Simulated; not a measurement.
**Angle-resolved view of the (100) face of CsCl-type SnSb (slab Sn2Sb3)**

Aim: the bands that angle-resolved photoemission would see on the (100) face of CsCl-type SnSb (slab Sn2Sb3), and the vacuum level.

Method: DFT, PBEsol, plane-wave PAW, default files, scalar-relativistic, in the first sound run; inputs show where later runs differ.

### Step 1. Set-up

The cell holds 5 atoms: 3 Sb and 2 Sn. Cell: a = 3.502 Å, b = 3.502 Å, c = 21.004 Å, α = 90.0°, β = 90.0°, γ = 90.0°. It derives from SnSb. How the cell was made: not stoichiometric; both faces alike. Regions: L1, 1 atom (1 Sb); L2, 1 atom (1 Sn); L3, 1 atom (1 Sb); rest, 2 atoms (1 Sn and 1 Sb). Vacuum lies along c.

### Step 2. Relaxing the atoms

The cut or typed positions aren't at rest, and spectra shift with geometry, so the relaxation comes first. 1 atoms are held to stand for the bulk.

Contents of input.yaml:

```yaml
crystal:
  lattice:
    - [3.502, 0.0, 0.0]
    - [0.0, 3.502, 0.0]
    - [0.0, 0.0, 21.004]
  atoms:
    - { symbol: Sb, position: [1.0, 1.0, 0.666730147] }
    - { symbol: Sn, position: [0.5, 0.5, 0.583365073] }
    - { symbol: Sb, position: [1.0, 1.0, 0.5] }
    - { symbol: Sn, position: [0.5, 0.5, 0.416634927] }
    - { symbol: Sb, position: [1.0, 1.0, 0.333269853] }
kpoints:
  mp_grid: { grid: [8, 8, 1] }
scf:
  occupations: { method: fermi_dirac, width: 0.05 }
  n_extra_bands: 8
hamiltonian:
  xc: pbesol
  pseudopotentials: { kind: paw }
output:
  forces: true
  write_potential: true
  volumetric_format: []
relax:
  f_tol: 0.03
  max_steps: 45
  constraints: [{ sites: [2] }]
```

Command:

```
dft run input.yaml --threads 4 --pin off --max-ram 8192MiB --backend cpu --events-out ev --progress --plain --runs-dir out
```

Numbers of over 12 decimals in the logs are rounded to 6 here.

Output:

```text
scf.n_extra_bands = 8 over 37 filled bands (N_el = 73.0): the run solves 45 bands
Engine: dft, x86_64-unknown-linux-gnu
Pseudopotentials: kind: paw
Pseudopotential: Sb, paw, valence charge 15, recommended cutoff 420 eV (normal), Sb.paw
Pseudopotential: Sn, paw, valence charge 14, recommended cutoff 420 eV (normal), Sn.paw
Functional definition: PBEsol
  exchange = pbesol_x
  correlation = pbesol_c
Crystal: 5 atoms, lattice volume = 257.593 Å³
Basis set: ecut = 420 eV, 5003 PW (Γ), exchange–correlation on 48×48×288 points (8 copies of the dense FFT grid, shifted against one another)
Bands: 45, of which v1, the nominal top of the filled ones, is band 37 counted from 1 (36 counted from 0)
Symmetry: 16 space group operations
Space group: P4/mmm (ITA 123), of the structure as read, at distance tolerance 6.4e-5 Å
k-points: 15 of 64
Non-local potential: Sb, projectors of the file, l = 0: 2, l = 1: 2, l = 2: 2, l = 3: 2
Non-local potential: Sn, projectors of the file, l = 0: 2, l = 1: 2, l = 2: 2, l = 3: 2
PAW form: soft (Blöchl's): semilocal exchange-correlation on the pseudo side does not see the compensation charge
PAW frozen core: Sb, regenerated for the run's functional, and the local potential with it (the file was generated under x = pbe(κ = 0.804, μ = 0.219515), c = pbe(β = 0.066725))
PAW frozen core: Sn, regenerated for the run's functional, and the local potential with it (the file was generated under x = pbe(κ = 0.804, μ = 0.219515), c = pbe(β = 0.066725))
PAW one-centre angular grid: Sb, 590 points (default); XC on 64 Gauss nodes
PAW one-centre angular grid: Sn, 590 points (default); XC on 64 Gauss nodes
Initial density: superposition of atomic densities (neutral atoms: chi_scale 0, normalization atom), corrected by the library's trained network
Initial wavefunctions: pseudopotential atomic-orbital guess
Functional: x = pbesol(κ = 0.804, μ = 0.123457), c = pbesol(β = 0.046)
SCF iter   1: F=—  HF=-31121.944316 eV  |F-HF|=—  |Δ(HF+E_count)|=         —  Δρ=2.36e-3  dr2=6.82e-2  ethr=1.77e-3  ⟨swp⟩=11.2  Hψ=3357  notcnv=0  defer=1
preconditioner: auto → LDOS  [metal: Δε(μ)=0.067 eV  Ē_g=8.216 eV  σ=0.050 eV  W_gap=0.30  n_scr=50 (ndim 8)  ℏωp=11.1 eV  f_vac=0.497  D(μ)=2.19/eV (n_scr^D=8)  β→1.0]
SCF iter   2: F=—  HF=-31121.935216 eV  |F-HF|=—  |Δ(HF+E_count)|=   9.10e-3  Δρ=1.45e-3  dr2=4.87e-2  ethr=9.35e-5  ⟨swp⟩=3.1  Hψ=1217  notcnv=0  defer=23
SCF iter   3: F=—  HF=-31121.929983 eV  |F-HF|=—  |Δ(HF+E_count)|=   5.23e-3  Δρ=4.20e-4  dr2=2.02e-3  ethr=6.67e-5  ⟨swp⟩=2.7  Hψ=951  notcnv=0  defer=23
SCF iter   4: F=—  HF=-31121.929855 eV  |F-HF|=—  |Δ(HF+E_count)|=   1.27e-4  Δρ=9.07e-5  dr2=2.11e-5  ethr=2.77e-6  ⟨swp⟩=2.1  Hψ=938  notcnv=0  defer=23
iter 5 did not close the SCF: its close was put off for the readings that it lacked (scf_convergence_deferred on its scf_iter line)
SCF iter   5: F=-31121.929848 eV  HF=-31121.929852 eV  |F-HF|=3.41e-6  |Δ(HF+E_count)|=   3.57e-6  Δρ=2.36e-5  dr2=4.64e-6  ethr=2.89e-8  ⟨swp⟩=2.8  Hψ=1213  notcnv=0  defer=23
SCF iter   6: F=-31121.929851 eV  HF=-31121.929852 eV  |F-HF|=2.49e-7  |Δ(HF+E_count)|=   1.81e-8  Δρ=5.53e-6  dr2=3.41e-7  ethr=6.35e-9  ⟨swp⟩=10.2  Hψ=5536  notcnv=0
SCF 1 converged in 6 iterations: F = -31121.929851 eV  dr2 = 3.41e-7
  greatest PAW one-centre occupation: 0.997 electrons in one spin orbital (limit 2), on the Sb atom at site 2 (counted from 0), in its partial waves of l = 2
relax step   1: F+E_penalty+E_count = -31121.92985141 eV  Δ(F+E_penalty+E_count) = +0.000e0 eV  max|allowed force component| = 8.046e-1 eV/Å  Δτ_max = 0.0000 Å  (6 SCF iters, dr2 threshold 2.25e-5 eV, accepted)
Initial density: handed on by an earlier stage of this run
Initial wavefunctions: those handed on with the density
iter 1 solved again at ethr=3.65e-4 eV; its pass at ethr=3.10e-3 eV (dr2=2.66e-1 eV) is discarded
SCF iter   1: F=—  HF=-31122.276249 eV  |F-HF|=—  |Δ(HF+E_count)|=         —  Δρ=4.85e-3  dr2=2.64e-1  ethr=3.65e-4  ⟨swp⟩=1.3  Hψ=2806  notcnv=0  defer=24
preconditioner: auto → LDOS  [metal: Δε(μ)=0.108 eV  Ē_g=8.000 eV  σ=0.050 eV  W_gap=0.49  n_scr=50 (ndim 8)  ℏωp=11.1 eV  f_vac=0.480  D(μ)=1.82/eV (n_scr^D=6)  β→1.0]
SCF iter   2: F=—  HF=-31122.261787 eV  |F-HF|=—  |Δ(HF+E_count)|=   1.45e-2  Δρ=1.87e-3  dr2=1.15e-1  ethr=3.62e-4  ⟨swp⟩=3.1  Hψ=845  notcnv=0  defer=24
SCF iter   3: F=—  HF=-31122.252784 eV  |F-HF|=—  |Δ(HF+E_count)|=   9.00e-3  Δρ=6.17e-4  dr2=6.14e-3  ethr=1.57e-4  ⟨swp⟩=2.4  Hψ=817  notcnv=0  defer=26
SCF iter   4: F=—  HF=-31122.252167 eV  |F-HF|=—  |Δ(HF+E_count)|=   6.17e-4  Δρ=1.98e-4  dr2=1.20e-4  ethr=8.41e-6  ⟨swp⟩=2.2  Hψ=975  notcnv=0  defer=26
SCF iter   5: F=-31122.252133 eV  HF=-31122.252134 eV  |F-HF|=9.51e-7  |Δ(HF+E_count)|=   3.27e-5  Δρ=5.10e-5  dr2=8.14e-6  ethr=5.54e-8  ⟨swp⟩=11.5  Hψ=6245  notcnv=0
SCF 2 converged in 5 iterations: F = -31122.252133 eV  dr2 = 8.14e-6
relax step   2: F+E_penalty+E_count = -31122.25213325 eV  Δ(F+E_penalty+E_count) = -3.223e-1 eV  max|allowed force component| = 5.310e-1 eV/Å  Δτ_max = 0.1949 Å  (5 SCF iters, dr2 threshold 4.05e-5 eV, accepted)
SCF iter   1: F=—  HF=-31122.417469 eV  |F-HF|=—  |Δ(HF+E_count)|=         —  Δρ=4.19e-3  dr2=1.12e-1  ethr=2.70e-3  ⟨swp⟩=6.0  Hψ=1906  notcnv=0  defer=4
preconditioner: auto → LDOS  [metal: Δε(μ)=0.087 eV  Ē_g=7.802 eV  σ=0.050 eV  W_gap=0.41  n_scr=50 (ndim 8)  ℏωp=11.1 eV  f_vac=0.462  D(μ)=2.64/eV (n_scr^D=8)  β→1.0]
SCF iter   2: F=—  HF=-31122.406076 eV  |F-HF|=—  |Δ(HF+E_count)|=   1.14e-2  Δρ=1.35e-3  dr2=4.76e-3  ethr=1.54e-4  ⟨swp⟩=2.9  Hψ=1275  notcnv=0  defer=28
SCF iter   3: F=—  HF=-31122.404959 eV  |F-HF|=—  |Δ(HF+E_count)|=   1.12e-3  Δρ=6.19e-4  dr2=1.71e-3  ethr=6.52e-6  ⟨swp⟩=2.0  Hψ=1196  notcnv=0  defer=28
SCF iter   4: F=—  HF=-31122.404503 eV  |F-HF|=—  |Δ(HF+E_count)|=   4.56e-4  Δρ=1.16e-4  dr2=1.15e-4  ethr=2.34e-6  ⟨swp⟩=2.0  Hψ=1141  notcnv=0  defer=28
SCF iter   5: F=-31122.404481 eV  HF=-31122.404490 eV  |F-HF|=8.74e-6  |Δ(HF+E_count)|=   1.33e-5  Δρ=3.73e-5  dr2=1.04e-5  ethr=2.41e-8  ⟨swp⟩=10.6  Hψ=5886  notcnv=0
SCF 3 converged in 5 iterations: F = -31122.404481 eV  dr2 = 1.04e-5
relax step   3: F+E_penalty+E_count = -31122.40448080 eV  Δ(F+E_penalty+E_count) = -1.523e-1 eV  max|allowed force component| = 1.931e-1 eV/Å  Δτ_max = 0.1957 Å  (5 SCF iters, dr2 threshold 1.76e-5 eV, accepted)
[...]
relax step   4: F+E_penalty+E_count = -31122.44127689 eV  Δ(F+E_penalty+E_count) = -3.680e-2 eV  max|allowed force component| = 1.107e-1 eV/Å  Δτ_max = 0.1060 Å  (6 SCF iters, dr2 threshold 4.93e-6 eV, accepted)
[...]
relax step   5: F+E_penalty+E_count = -31122.48147489 eV  Δ(F+E_penalty+E_count) = -4.020e-2 eV  max|allowed force component| = 9.450e-2 eV/Å  Δτ_max = 0.1955 Å  (6 SCF iters, dr2 threshold 1.62e-6 eV, accepted)
[...]
relax step   6: F+E_penalty+E_count = -31122.48356567 eV  Δ(F+E_penalty+E_count) = -2.091e-3 eV  max|allowed force component| = 2.987e-2 eV/Å  Δτ_max = 0.0305 Å  (4 SCF iters, dr2 threshold 2.93e-6 eV, accepted)
iter 1 solved again at ethr=2.71e-9 eV; its pass at ethr=3.10e-3 eV (dr2=1.98e-6 eV) is discarded
SCF iter   1: F=—  HF=-31122.483569 eV  |F-HF|=—  |Δ(HF+E_count)|=         —  Δρ=2.56e-5  dr2=1.98e-6  ethr=2.71e-9  ⟨swp⟩=1.0  Hψ=1710  notcnv=0  defer=28
preconditioner: auto → LDOS  [metal: Δε(μ)=0.157 eV  Ē_g=7.486 eV  σ=0.050 eV  W_gap=0.46  n_scr=50 (ndim 8)  ℏωp=11.1 eV  f_vac=0.431  D(μ)=2.82/eV (n_scr^D=8)  β→1.0]
SCF iter   2: F=—  HF=-31122.483567 eV  |F-HF|=—  |Δ(HF+E_count)|=   1.82e-6  Δρ=2.10e-5  dr2=2.58e-6  ethr=2.71e-9  ⟨swp⟩=2.0  Hψ=1118  notcnv=0  defer=28
SCF iter   3: F=-31122.483566 eV  HF=-31122.483567 eV  |F-HF|=2.71e-8  |Δ(HF+E_count)|=   5.02e-7  Δρ=2.81e-6  dr2=4.16e-8  ethr=1.37e-10  ⟨swp⟩=8.6  Hψ=4985  notcnv=0
SCF 7 converged in 3 iterations: F = -31122.483566 eV  dr2 = 4.16e-8
relax step   7: F+E_penalty+E_count = -31122.48356648 eV  Δ(F+E_penalty+E_count) = -8.132e-7 eV  max|allowed force component| = 2.970e-2 eV/Å  Δτ_max = 0.0000 Å  (3 SCF iters, accepted)
NSCF: frozen V_eff on 15 k-points
the band table was solved once a step of the walk had ended and its energy, with any forces and stress, was formed, with the checks that follow a solve (3361 applications of the Hamiltonian). They found nothing against the state; the energy, forces and stress were not computed again (output.eigenvalues in the input reference)
WARN: The output density's exchange-correlation potential varies sharply where the density is thin. Do not read a vacuum level from v_tot or v_xc, or from such a field of the output density. On a cell that repeats whose density bears no net charge and no dipole along the vacuum's axis use v_es (v_loc + v_h of the components); under efield.dipole_correction with no amplitude use v_es + v_field, which holds any externa [...]
SCF converged after 3 iterations
Free energy (F): -31122.483566 eV
Harris-Foulkes:  -31122.483567 eV  (|F-HF|=2.71e-8)
Internal energy: -31122.459841 eV  (E = F + TS)
E sigma→0 (E₀):  -31122.471704 eV
Entropy (-TS):   -0.023725 eV (-4.745 meV/atom)
Fermi energy:    3.576777 eV
--- Per-component energies (eV) ---
  E_band       = -1141.165421
  E_kinetic    = 993.617716
  E_local      = -39607.106275  (includes V_loc(G=0)·N_el)
  E_nonlocal   = 1028.551498
  E_hartree    = 19554.344508
  E_xc         = -1171.372394
  E_vxc        = -483.640510  (∫ρ·V_xc dr)
  E_paw        = -21623.041694  (= ΣΔE_a)
  E_vpaw       = -2181.276241  (= ΣTr[D̂ρ^β])
  E_aug_tail   = -0.000006  (compensation charges beyond the density's cutoff)
  E_ewald      = 9700.981556
  E_core_change = 1.565251  (= ΣΔE_core)
  E_smearing   = -0.023725  (= −TS)
  E_closure    = 0.000000  (closes the sum)
  Σ components = -31122.483566   (vs F -31122.483566, Δ=0.00e0)
--- Forces (eV/Å), atoms counted from 1 ---
  atom   1  Sb     0.00000000     0.00000000    -0.02723777
  atom   2  Sn     0.00000000     0.00000000     0.02969703
  atom   3  Sb     0.00000000     0.00000000     0.00000000
  atom   4  Sn     0.00000000     0.00000000    -0.02969703
  atom   5  Sb     0.00000000     0.00000000     0.02723777
  max |Σ_I F_I| component: 0.00e0 eV/Å
--- Band table (eV; the first three rows and the last of 15) ---
  k-point 0: bands = [... 33 lower, 4.0100, 4.5446, 4.5446, 4.9135, 5.5837, 5.5837, 6.8096, 7.5353, ... 4 higher]
  k-point 1: bands = [... 33 lower, 3.4268, 4.2008, 4.2105, 4.7344, 5.4568, 5.7207, 6.8089, 7.6032, ... 4 higher]
  k-point 2: bands = [... 33 lower, 1.8793, 3.8226, 4.2477, 4.7936, 5.2802, 6.0894, 6.2287, 6.8000, ... 4 higher]
  k-point 14: bands = [... 33 lower, -0.2175, 1.0286, 1.0286, 2.4684, 3.2562, 3.7331, 3.7331, 3.7345, ... 4 higher]
--- Relaxed structure (7 steps of the walk, 7 accepted, 0 SCFs on fresh bases) ---
  F+E_penalty+E_count = -31122.48356648 eV   max|allowed force component| = 2.970e-2 eV/Å
  atoms:
    - { symbol: Sb, position: [1.0, 1.0, 0.699878] }
    - { symbol: Sn, position: [0.5, 0.5, 0.608850] }
    - { symbol: Sb, position: [1.0, 1.0, 0.500000] }
    - { symbol: Sn, position: [0.5, 0.5, 0.391150] }
    - { symbol: Sb, position: [1.0, 1.0, 0.300122] }
```

The job ended after 10 s (4 threads of AMD EPYC 7B13 (Zen 3), shared host; peak memory 0.77 GiB).

Step by step:

| step | energy less that of the first step (eV) | largest force component (eV/Å) |
| --- | --- | --- |
| 1 | 0.0000 | 0.8046 |
| 2 | -0.3223 | 0.5310 |
| 3 | -0.4746 | 0.1931 |
| 4 | -0.5114 | 0.1107 |
| 5 | -0.5516 | 0.0945 |
| 6 | -0.5537 | 0.0299 |
| 7 | -0.5537 | 0.0297 |

Forces are held to the 16 operations that the run works with; a distortion that breaks them can't arise in this run.

The atoms that moved most (Å):

| atom | dx | dy | dz | length |
| --- | --- | --- | --- | --- |
| Sb5 | 0.000 | 0.000 | -0.696 | 0.696 |
| Sb1 | 0.000 | 0.000 | 0.696 | 0.696 |
| Sn4 | 0.000 | 0.000 | -0.535 | 0.535 |
| Sn2 | 0.000 | 0.000 | 0.535 | 0.535 |

Final coordinates:

```cif
data_structure
_symmetry_space_group_name_H-M 'P 1'
_symmetry_Int_Tables_number 1
_cell_length_a 3.5020
_cell_length_b 3.5020
_cell_length_c 21.0040
_cell_angle_alpha 90.000
_cell_angle_beta 90.000
_cell_angle_gamma 90.000
_cell_volume 257.59
loop_
_atom_site_label
_atom_site_type_symbol
_atom_site_fract_x
_atom_site_fract_y
_atom_site_fract_z
_atom_site_occupancy
Sb1 Sb 0.00000 0.00000 0.69988 1
Sn2 Sn 0.50000 0.50000 0.60885 1
Sb3 Sb 0.00000 0.00000 0.50000 1
Sn4 Sn 0.50000 0.50000 0.39115 1
Sb5 Sb 0.00000 0.00000 0.30012 1
```

This step gave:

```
free energy               : -31122.4836 eV
energy at zero smearing   : -31122.4717 eV
smearing term TS          : 0.02373 eV
Fermi energy              : 3.577 eV
symmetry operations       : 16
work function, upper face : 4.632 eV
work function, lower face : 4.632 eV
```

The relaxation ends 111 meV an atom lower, with a largest force component of 0.030 eV/Å on the free atoms.

### Step 3. Bands by layer

The main run: bands along the zone's path, each state's share in the top and middle regions, the DOS and the planar potential.

Contents of input.yaml:

```yaml
crystal:
  lattice:
    - [3.502, 0.0, 0.0]
    - [0.0, 3.502, 0.0]
    - [0.0, 0.0, 21.004]
  atoms:
    - { symbol: Sb, position: [1.0, 1.0, 0.6998776601] }
    - { symbol: Sn, position: [0.5, 0.5, 0.6088502194] }
    - { symbol: Sb, position: [1.0, 1.0, 0.5] }
    - { symbol: Sn, position: [0.5, 0.5, 0.3911497806] }
    - { symbol: Sb, position: [1.0, 1.0, 0.3001223399] }
kpoints:
  mp_grid: { grid: [10, 10, 1] }
scf:
  occupations: { method: fermi_dirac, width: 0.05 }
  n_extra_bands: 9
hamiltonian:
  xc: pbesol
  pseudopotentials: { kind: paw }
output:
  forces: true
  write_potential: true
  volumetric_format: []
  efg: { contact_densities: true }
  dos:
    projected: true
    de: 0.05
    e_range: [-30, 12]
    method: { smearing: { sigma: 0.15, scheme: gaussian } }
  eigenstates:
    kpoints:
      - [0.5, 0.5, 0.0]
      - [0.475, 0.475, 0.0]
      - [0.45, 0.45, 0.0]
      - [0.425, 0.425, 0.0]
      - [0.4, 0.4, 0.0]
      - [0.375, 0.375, 0.0]
      # [... 40 more points ...]
      - [0.5, 0.42857143, 0.0]
      - [0.5, 0.46428571, 0.0]
    e_range: [-8.0, 4.0]
    unfold:
      supercell_matrix: [[1, 0, 0], [0, 1, 0], [0, 0, 1]]
      layers:
        axis: 3
        edges: [0.109682, 0.418362, 0.418462, 0.581538, 0.581638, 0.890317]
```

Output:

```text
[...]
Sn, Sb: output.efg is read without spin–orbit coupling, which moves field gradients at and beside such atoms by some per cent and up to a factor of two; PAW files take it under magnetization.noncollinear and magnetization.spin_orbit
[...]
Crystal: 5 atoms, lattice volume = 257.593 Å³
Basis set: ecut = 420 eV, 5003 PW (Γ), exchange–correlation on 48×48×288 points (8 copies of the dense FFT grid, shifted against one another)
Bands: 46, of which v1, the nominal top of the filled ones, is band 37 counted from 1 (36 counted from 0)
Symmetry: 16 space group operations
[...]
k-points: 21 of 100
[...]
SCF iter   1: F=—  HF=-31122.449506 eV  |F-HF|=—  |Δ(HF+E_count)|=         —  Δρ=2.13e-3  dr2=2.96e-2  ethr=1.77e-3  ⟨swp⟩=10.0  Hψ=4469  notcnv=0  defer=10
[...]
SCF iter   7: F=-31122.441018 eV  HF=-31122.441018 eV  |F-HF|=7.01e-9  |Δ(HF+E_count)|=   1.83e-8  Δρ=1.21e-6  dr2=9.10e-9  ethr=1.37e-10  ⟨swp⟩=11.0  Hψ=6529  notcnv=0
SCF 1 converged in 7 iterations: F = -31122.441018 eV  dr2 = 9.10e-9
[...]
NSCF: frozen V_eff on 48 k-points
[...]
SCF converged after 7 iterations
Free energy (F): -31122.441018 eV
[...]
Internal energy: -31122.405854 eV  (E = F + TS)
E sigma→0 (E₀):  -31122.423436 eV
Entropy (-TS):   -0.035164 eV (-7.033 meV/atom)
Fermi energy:    3.580076 eV
[...]
--- Forces (eV/Å), atoms counted from 1 ---
  atom   1  Sb     0.00000000     0.00000000     0.22169544
  atom   2  Sn    -0.00000000     0.00000000    -0.29364980
  atom   3  Sb    -0.00000000     0.00000000     0.00000000
  atom   4  Sn    -0.00000000     0.00000000     0.29364980
  atom   5  Sb     0.00000000     0.00000000    -0.22169544
  max |Σ_I F_I| component: 2.78e-17 eV/Å
--- PAW observables at the nuclei: V_zz in 10²¹ V/m², potentials from the cell's mean, atoms counted from 1 ---
  atom   1  Sb V_zz =   -16.201242   η = 0.0000   by run symmetry: allowed
            electrostatic potential = -8402.460855 V   contact ρ = 1348206.313010 e/Å³
  atom   2  Sn V_zz =    -1.107529   η = 0.0000   by run symmetry: allowed
            electrostatic potential = -8165.905936 V   contact ρ = 1234659.920549 e/Å³
  atom   3  Sb V_zz =    -9.829518   η = 0.0000   by run symmetry: allowed
            electrostatic potential = -8402.366660 V   contact ρ = 1348210.872709 e/Å³
  atom   4  Sn V_zz =    -1.107529   η = 0.0000   by run symmetry: allowed
            electrostatic potential = -8165.905936 V   contact ρ = 1234659.920549 e/Å³
  atom   5  Sb V_zz =   -16.201242   η = 0.0000   by run symmetry: allowed
            electrostatic potential = -8402.460855 V   contact ρ = 1348206.313010 e/Å³
--- Band table (eV; the first three rows and the last of 21) ---
  k-point 0: bands = [... 33 lower, 4.0050, 4.5024, 4.5024, 4.9004, 5.5765, 5.5765, 6.7795, 7.5342, ... 5 higher]
  k-point 1: bands = [... 33 lower, 3.6361, 4.1337, 4.4260, 4.6241, 5.4836, 5.6648, 7.0825, 7.4468, ... 5 higher]
  k-point 2: bands = [... 33 lower, 2.1977, 4.1603, 4.5129, 4.6115, 4.9797, 5.9130, 6.6255, 6.9428, ... 5 higher]
  k-point 20: bands = [... 33 lower, -0.2560, 1.0210, 1.0210, 2.4914, 3.2474, 3.6978, 3.7275, 3.7275, ... 5 higher]
```

The job ended after 8.7 s (4 threads; peak memory 0.89 GiB; 32 s of CPU time).

This step gave:

```
free energy                                    : -31122.4410 eV
energy at zero smearing                        : -31122.4234 eV
smearing term TS                               : 0.03516 eV
Fermi energy                                   : 3.580 eV
zero of energy                                 : Fermi level
share of occupied states in no projected shell : 0.0034 of the occupied states in the window
DOS at the Fermi level                         : 4.193 states/eV/cell
work function, upper face                      : 4.637 eV
work function, lower face                      : 4.637 eV
```

A(k,E), total over k along the path and E. Zero: Fermi level.

Values in eV⁻¹, 12 rows by 16 columns, each cell a mean:
```
2.80 1.53 1.12 1.44 1.71 1.68 2.34 1.99 1.97 1.46 0.32 0.39 2.03 1.43 2.47 2.77
2.19 3.07 1.17 1.18 0.95 1.91 3.44 2.77 2.35 1.11 0.21 0.19 1.33 1.96 2.07 2.29
3.48 1.22 1.60 0.86 1.30 2.50 1.29 1.56 0.56 0.87 1.29 1.11 1.36 2.36 1.78 3.35
1.08 1.01 1.77 2.06 2.60 1.84 0.93 1.29 0.75 0.74 0.99 1.13 1.12 1.84 1.46 1.14
0.72 1.88 2.35 2.50 2.68 0.67 0.19 0.56 1.69 1.12 0.44 0.26 0.37 1.11 1.81 0.72
2.15 3.28 2.70 2.96 1.28 1.03 1.01 1.04 1.67 0.83 1.45 1.36 1.68 2.13 1.90 2.03
1.69 1.78 1.74 0.57 0.15 0.12 0.14 0.13 0.56 1.65 0.71 1.04 0.93 1.33 3.43 1.78
2.87 1.32 0.42 0.13 0.08 0.06 0.06 0.06 0.10 1.02 1.56 1.17 1.24 1.15 0.66 2.90
1.28 0.29 0.17 0.14 0.13 0.10 0.09 0.10 0.11 0.17 0.70 1.06 0.78 0.20 0.19 1.21
1.47 1.82 1.37 1.07 1.01 0.98 0.96 0.97 0.95 0.33 0.12 0.12 0.11 0.12 0.84 1.48
0.35 0.50 0.89 1.07 0.51 0.23 0.22 0.22 0.37 1.25 0.34 0.10 0.16 0.81 1.42 0.37
2.49 0.78 0.09 0.17 0.73 0.98 0.93 0.96 0.94 0.78 1.58 0.92 1.41 1.43 1.12 2.51
```
Columns: k along the path (Å⁻¹) from 0 to 3.06; rows upwards: E (eV) from -7.7 to 1.82.

(Continued in part 2 of 4.)

[Logs are printed without paths, hosts, clocks, repeated set-up lines and the standing remarks that a program may print on its own settings, such as how far it seeks lower states.]

[Hosts, paths, dates, database ids (printed as entryN), source tags and the programs' standing remarks are cut or masked in the printed files.]

[Maps of the electrostatic potential energy from the program leave out the sawtooth potential of an applied field or a dipole correction, so their vacuum need not be flat; work functions include it.]
